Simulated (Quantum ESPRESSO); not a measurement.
# EuZrO3: parallel moments in the primitive cell, part 2 of 2

Does EuZrO3 keep a moment from a parallel start?

Quantum ESPRESSO 7.5; PBE with U = 6 eV on Eu f (atomic projectors); plane waves with SSSP 1.3 efficiency PBE potentials, no spin-orbit coupling.

So far, absolute magnetization (μB): step 2 (start 1: ferro +) 7.10.

## Step 5: The lowest state again, with its states saved

pw.in

```
&CONTROL
  calculation = 'scf'
  prefix = 'pwscf'
  outdir = './tmp'
  pseudo_dir = './pseudo'
  disk_io = 'low'
/
&SYSTEM
  ibrav = 0
  celldm(1) = 8
  nat = 5
  ntyp = 3
  ecutwfc = 55
  ecutrho = 440
  nbnd = 40
  occupations = 'smearing'
  smearing = 'fd'
  degauss = 0.00999582
  nspin = 2
  starting_magnetization(1) = 0.4118
  starting_magnetization(2) = 0
  starting_magnetization(3) = 0
/
&ELECTRONS
  conv_thr = 1d-08
  electron_maxstep = 150
  mixing_beta = 0.3
/
ATOMIC_SPECIES
Eu    151.9640 Eu.paw.z_17.atompaw.wentzcovitch.v1.2.upf
Zr     91.2240 Zr_pbe_v1.uspp.F.UPF
O      15.9990 O.pbe-n-kjpaw_psl.0.1.UPF
CELL_PARAMETERS alat
   0.9914762279817    0.0000000000000    0.0000000000000
   0.0000000000000    0.9914762279817    0.0000000000000
   0.0000000000000    0.0000000000000    0.9914762279817
ATOMIC_POSITIONS crystal
Eu      0.0000000000    0.0000000000    0.0000000000
Zr      0.5000000000    0.5000000000    0.5000000000
O       0.0000000000    0.5000000000    0.5000000000
O       0.5000000000    0.0000000000    0.5000000000
O       0.5000000000    0.5000000000    0.0000000000
K_POINTS automatic
6 6 6 0 0 0
HUBBARD {atomic}
U Eu-4f 6.0000
```

Run with:

```
> OMP_NUM_THREADS=1 mpirun -n 2 pw.x -nk 2 -in pw.in > pw.out
```

The log of the run:

```text
     [... lines left out ...]
Program PWSCF v.7.5 starts
     [... lines left out ...]
     number of atoms/cell      =            5
     [... lines left out ...]
     number of electrons       =        47.00
     number of Kohn-Sham states=           40
     kinetic-energy cutoff     =      55.0000  Ry
     charge density cutoff     =     440.0000  Ry
     scf convergence threshold =      1.0E-08
     [... lines left out ...]
     48 Sym. Ops., with inversion, found
     [... lines left out ...]
     number of k points=    20  Fermi-Dirac smearing, width (Ry)=  0.0100
     [... lines left out ...]
     iteration # 13     ecut=    55.00 Ry     beta= 0.30
     [... lines left out ...]
     Magnetic moment per site  (integrated on atomic sphere of radius R)
     atom   1 (R=0.289)  charge= 14.5861  magn=  6.8831
     atom   2 (R=0.204)  charge=  7.5510  magn=  0.0036
     atom   3 (R=0.204)  charge=  5.7239  magn= -0.0171
     atom   4 (R=0.204)  charge=  5.7239  magn= -0.0171
     atom   5 (R=0.204)  charge=  5.7239  magn= -0.0171
     [... lines left out ...]
     Tr[ns(  1)] (up, down, total) =   6.96327  0.01344  6.97671
     [... lines left out ...]
     the Fermi energy is    12.2867 ev
!    total energy              =    -867.40890138 Ry
     estimated scf accuracy    <          9.2E-11 Ry
     smearing contrib. (-TS)   =      -0.00002299 Ry
     [... lines left out ...]
     total magnetization       =     7.00 Bohr mag/cell
     absolute magnetization    =     7.10 Bohr mag/cell
     convergence has been achieved in  13 iterations
```

Elapsed: 87 s, on 2 MPI ranks of Arm Neoverse V2, shared host; peak memory 1 GiB; 2.9 min of CPU time.

Read from the output:

```
smearing term TS       : 3.13e-4 eV
magnetization          : 7 μB
absolute magnetization : 7.104 μB
final state            : ferromagnetic
largest moment         : 6.883 μB
```

## Step 6: Löwdin moments

projwfc.x projects the saved states on orthogonalised atomic orbitals of the pseudopotential files.

The log of the run:

```text
[banner, memory and clock lines left out]
Program PROJWFC v.7.5 starts

     [... lines left out ...]
     file Eu.paw.z_17.atompaw.wentzcovitch.v1.2.upf: wavefunction(s)  6S 0P 5D 0D 4F 0F renormalized
     file O.pbe-n-kjpaw_psl.0.1.UPF: wavefunction(s)  2P renormalized

     IMPORTANT: XC functional enforced from input :
     Exchange-correlation= PBE
                           (   1   4   3   4   0   0   0)
     Any further DFT definition will be discarded
     Please, verify this is what you really want

     G-vector sticks info

     negative rho (up, down):  3.335E-02 3.337E-02

     Gaussian broadening (read from input): ngauss,degauss=   0    0.010000

     Calling projwave ....

  Problem Sizes
  natomwfc =           57
  nbnd     =           40
  nkstot   =           40
  npwx     =         3468
  nkb      =           74

     Atomic states used for projection
     (read from pseudopotential files):

     state #   1: atom   1 (Eu ), wfc  1 (l=0 m= 1)
     state #   2: atom   1 (Eu ), wfc  2 (l=0 m= 1)
     state #   3: atom   1 (Eu ), wfc  3 (l=1 m= 1)
     state #   4: atom   1 (Eu ), wfc  3 (l=1 m= 2)
     state #   5: atom   1 (Eu ), wfc  3 (l=1 m= 3)
     state #   6: atom   1 (Eu ), wfc  4 (l=1 m= 1)
     state #   7: atom   1 (Eu ), wfc  4 (l=1 m= 2)
     state #   8: atom   1 (Eu ), wfc  4 (l=1 m= 3)
     state #   9: atom   1 (Eu ), wfc  5 (l=2 m= 1)
     state #  10: atom   1 (Eu ), wfc  5 (l=2 m= 2)
     state #  11: atom   1 (Eu ), wfc  5 (l=2 m= 3)
     state #  12: atom   1 (Eu ), wfc  5 (l=2 m= 4)
     state #  13: atom   1 (Eu ), wfc  5 (l=2 m= 5)
     state #  14: atom   1 (Eu ), wfc  6 (l=2 m= 1)
[...]
state #  21: atom   1 (Eu ), wfc  7 (l=3 m= 3)
     state #  22: atom   1 (Eu ), wfc  7 (l=3 m= 4)
     state #  23: atom   1 (Eu ), wfc  7 (l=3 m= 5)
     state #  24: atom   1 (Eu ), wfc  7 (l=3 m= 6)
     state #  25: atom   1 (Eu ), wfc  7 (l=3 m= 7)
     state #  26: atom   1 (Eu ), wfc  8 (l=3 m= 1)
     state #  27: atom   1 (Eu ), wfc  8 (l=3 m= 2)
     state #  28: atom   1 (Eu ), wfc  8 (l=3 m= 3)
     state #  29: atom   1 (Eu ), wfc  8 (l=3 m= 4)
     state #  30: atom   1 (Eu ), wfc  8 (l=3 m= 5)
     state #  31: atom   1 (Eu ), wfc  8 (l=3 m= 6)
     state #  32: atom   1 (Eu ), wfc  8 (l=3 m= 7)
     state #  33: atom   2 (Zr ), wfc  1 (l=0 m= 1)
     state #  34: atom   2 (Zr ), wfc  2 (l=1 m= 1)
     state #  35: atom   2 (Zr ), wfc  2 (l=1 m= 2)
     state #  36: atom   2 (Zr ), wfc  2 (l=1 m= 3)
     state #  37: atom   2 (Zr ), wfc  3 (l=2 m= 1)
     state #  38: atom   2 (Zr ), wfc  3 (l=2 m= 2)
     state #  39: atom   2 (Zr ), wfc  3 (l=2 m= 3)
     state #  40: atom   2 (Zr ), wfc  3 (l=2 m= 4)
     state #  41: atom   2 (Zr ), wfc  3 (l=2 m= 5)
     state #  42: atom   2 (Zr ), wfc  4 (l=0 m= 1)
     state #  43: atom   2 (Zr ), wfc  5 (l=1 m= 1)
     state #  44: atom   2 (Zr ), wfc  5 (l=1 m= 2)
     state #  45: atom   2 (Zr ), wfc  5 (l=1 m= 3)
     state #  46: atom   3 (O  ), wfc  1 (l=0 m= 1)
     state #  47: atom   3 (O  ), wfc  2 (l=1 m= 1)
     state #  48: atom   3 (O  ), wfc  2 (l=1 m= 2)
     state #  49: atom   3 (O  ), wfc  2 (l=1 m= 3)
     state #  50: atom   4 (O  ), wfc  1 (l=0 m= 1)
     state #  51: atom   4 (O  ), wfc  2 (l=1 m= 1)
     state #  52: atom   4 (O  ), wfc  2 (l=1 m= 2)
     state #  53: atom   4 (O  ), wfc  2 (l=1 m= 3)
     state #  54: atom   5 (O  ), wfc  1 (l=0 m= 1)
     state #  55: atom   5 (O  ), wfc  2 (l=1 m= 1)
     state #  56: atom   5 (O  ), wfc  2 (l=1 m= 2)
     state #  57: atom   5 (O  ), wfc  2 (l=1 m= 3)

 [... projections of the bands left out ...]

Lowdin Charges:

     Atom #   1: total charge =  16.6200, s =  2.0235, p =  6.0534, d =  1.0923, f =  7.4508
                 spin up      =  11.8242, s =  1.0166,
                 spin up      =  11.8242, p =  3.0391, pz=  1.0130, px=  1.0130, py=  1.0130,
                 spin up      =  11.8242, d =  0.5802, dz2=  0.0933, dxz=  0.1312, dyz=  0.1312, dx2-y2=  0.0933, dxy=  0.1312,
[...]
spin down    =   4.7958, s =  1.0069,
                 spin down    =   4.7958, p =  3.0143, pz=  1.0048, px=  1.0048, py=  1.0048,
                 spin down    =   4.7958, d =  0.5120, dz2=  0.0778, dxz=  0.1188, dyz=  0.1188, dx2-y2=  0.0778, dxy=  0.1188,
                 spin down    =   4.7958, f =  0.2625, fz3=  0.0302, fxz2=  0.0401, fyz2=  0.0401, fzx2-zy2=  0.0461, fxyz=  0.0338, fx3-3xy2=  0.0361, f3yx2-y3=  0.0361,
                 polarization =   7.0285, s =  0.0097, p =  0.0249, d =  0.0682, f =  6.9257
     Atom #   2: total charge =  11.2070, s =  2.2192, p =  6.7800, d =  2.2078, f =  0.0000
                 spin up      =   5.6109, s =  1.1096,
                 spin up      =   5.6109, p =  3.3910, pz=  1.1303, px=  1.1303, py=  1.1303,
                 spin up      =   5.6109, d =  1.1104, dz2=  0.2829, dxz=  0.1815, dyz=  0.1815, dx2-y2=  0.2829, dxy=  0.1815,
                 spin up      =   5.6109, f =  0.0000, fz3=  0.0000, fxz2=  0.0000, fyz2=  0.0000, fzx2-zy2=  0.0000, fxyz=  0.0000, fx3-3xy2=  0.0000, f3yx2-y3=  0.0000,
                 spin down    =   5.5961, s =  1.1097,
                 spin down    =   5.5961, p =  3.3890, pz=  1.1297, px=  1.1297, py=  1.1297,
                 spin down    =   5.5961, d =  1.0974, dz2=  0.2825, dxz=  0.1775, dyz=  0.1775, dx2-y2=  0.2825, dxy=  0.1775,
                 spin down    =   5.5961, f =  0.0000, fz3=  0.0000, fxz2=  0.0000, fyz2=  0.0000, fzx2-zy2=  0.0000, fxyz=  0.0000, fx3-3xy2=  0.0000, f3yx2-y3=  0.0000,
                 polarization =   0.0148, s = -0.0001, p =  0.0020, d =  0.0130, f =  0.0000
     Atom #   3: total charge =   6.3588, s =  1.6004, p =  4.7584, d =  0.0000, f =  0.0000
                 spin up      =   3.1708, s =  0.8001,
                 spin up      =   3.1708, p =  2.3707, pz=  0.7822, px=  0.8063, py=  0.7822,
                 spin up      =   3.1708, d =  0.0000, dz2=  0.0000, dxz=  0.0000, dyz=  0.0000, dx2-y2=  0.0000, dxy=  0.0000,
                 spin up      =   3.1708, f =  0.0000, fz3=  0.0000, fxz2=  0.0000, fyz2=  0.0000, fzx2-zy2=  0.0000, fxyz=  0.0000, fx3-3xy2=  0.0000, f3yx2-y3=  0.0000,
                 spin down    =   3.1880, s =  0.8003,
                 spin down    =   3.1880, p =  2.3876, pz=  0.7904, px=  0.8069, py=  0.7904,
                 spin down    =   3.1880, d =  0.0000, dz2=  0.0000, dxz=  0.0000, dyz=  0.0000, dx2-y2=  0.0000, dxy=  0.0000,
                 spin down    =   3.1880, f =  0.0000, fz3=  0.0000, fxz2=  0.0000, fyz2=  0.0000, fzx2-zy2=  0.0000, fxyz=  0.0000, fx3-3xy2=  0.0000, f3yx2-y3=  0.0000,
                 polarization =  -0.0172, s = -0.0003, p = -0.0169, d =  0.0000, f =  0.0000
     Atom #   4: total charge =   6.3588, s =  1.6004, p =  4.7584, d =  0.0000, f =  0.0000
                 spin up      =   3.1708, s =  0.8001,
                 spin up      =   3.1708, p =  2.3707, pz=  0.7822, px=  0.7822, py=  0.8063,
                 spin up      =   3.1708, d =  0.0000, dz2=  0.0000, dxz=  0.0000, dyz=  0.0000, dx2-y2=  0.0000, dxy=  0.0000,
                 spin up      =   3.1708, f =  0.0000, fz3=  0.0000, fxz2=  0.0000, fyz2=  0.0000, fzx2-zy2=  0.0000, fxyz=  0.0000, fx3-3xy2=  0.0000, f3yx2-y3=  0.0000,
                 spin down    =   3.1880, s =  0.8003,
                 spin down    =   3.1880, p =  2.3876, pz=  0.7904, px=  0.7904, py=  0.8069,
                 spin down    =   3.1880, d =  0.0000, dz2=  0.0000, dxz=  0.0000, dyz=  0.0000, dx2-y2=  0.0000, dxy=  0.0000,
                 spin down    =   3.1880, f =  0.0000, fz3=  0.0000, fxz2=  0.0000, fyz2=  0.0000, fzx2-zy2=  0.0000, fxyz=  0.0000, fx3-3xy2=  0.0000, f3yx2-y3=  0.0000,
                 polarization =  -0.0172, s = -0.0003, p = -0.0169, d =  0.0000, f =  0.0000
     Atom #   5: total charge =   6.3588, s =  1.6004, p =  4.7584, d =  0.0000, f =  0.0000
                 spin up      =   3.1708, s =  0.8001,
                 spin up      =   3.1708, p =  2.3707, pz=  0.8063, px=  0.7822, py=  0.7822,
                 spin up      =   3.1708, d =  0.0000, dz2=  0.0000, dxz=  0.0000, dyz=  0.0000, dx2-y2=  0.0000, dxy=  0.0000,
                 spin up      =   3.1708, f =  0.0000, fz3=  0.0000, fxz2=  0.0000, fyz2=  0.0000, fzx2-zy2=  0.0000, fxyz=  0.0000, fx3-3xy2=  0.0000, f3yx2-y3=  0.0000,
                 spin down    =   3.1880, s =  0.8003,
                 spin down    =   3.1880, p =  2.3876, pz=  0.8069, px=  0.7904, py=  0.7904,
                 spin down    =   3.1880, d =  0.0000, dz2=  0.0000, dxz=  0.0000, dyz=  0.0000, dx2-y2=  0.0000, dxy=  0.0000,
                 spin down    =   3.1880, f =  0.0000, fz3=  0.0000, fxz2=  0.0000, fyz2=  0.0000, fzx2-zy2=  0.0000, fxyz=  0.0000, fx3-3xy2=  0.0000, f3yx2-y3=  0.0000,
                 polarization =  -0.0172, s = -0.0003, p = -0.0169, d =  0.0000, f =  0.0000
     Spilling Parameter:   0.0021
```

It took 4.1 s on 2 MPI ranks; peak memory 0.39 GiB.

```csv
atom,moment in the sphere (μB),Löwdin moment (μB),Löwdin charge (e)
Eu1,6.883,7.029,16.620
Zr2,0.004,0.015,11.207
O3,-0.017,-0.017,6.359
O4,-0.017,-0.017,6.359
O5,-0.017,-0.017,6.359
```

## Step 7: Occupations of the corrected shells in the lowest state

Occupations of the Hubbard shells:

```csv
block,type,shell,spin,electrons,occupation numbers
1,Eu,4f,up,6.963,0.989 0.995 0.995 0.995 0.997 0.997 0.997
1,Eu,4f,down,0.0134,0.001 0.001 0.001 0.001 0.003 0.003 0.003
```

## Step 8: Outcome

| Property | Result |
| --- | --- |
| state found | ferromagnetic (from ferro +) |
| largest site moment | 6.88 μB |
| state without moments (under the same U) | 9791 meV a seeded atom higher |

What this shows: Under a U the spinless run pays the Hubbard penalty of a partly filled shell, so its energy overstates what forming the moments gains. The largest moment reads 6.88 μB in the sphere and 7.03 μB by Löwdin projection; a site moment hangs on how space is shared out. No opposed start was run, so this says nothing of the order that the crystal takes. The 4f shell is half filled, so the spin-only picture is fair. Energies are free energies at an electronic temperature of 1580 K, which lowers moments and differences where the moments are itinerant. In another run degenerate orbitals of a corrected shell are partly filled, so under the U its energy may be too high.

[Logs and program files are shortened in this print: banners, set-up blocks, solver, clock and traceback lines can be left out without a mark of their own.]

[Logs are printed without paths, hosts, clocks, repeated set-up lines and the standing remarks that a program may print on its own settings, such as how far it seeks lower states.]

[Hosts, paths, dates, database ids (printed as entryN), source tags and the programs' standing remarks are cut or masked in the printed files.]

[Where a cell is said to come from a database of computed structures, the database is the Materials Project.]
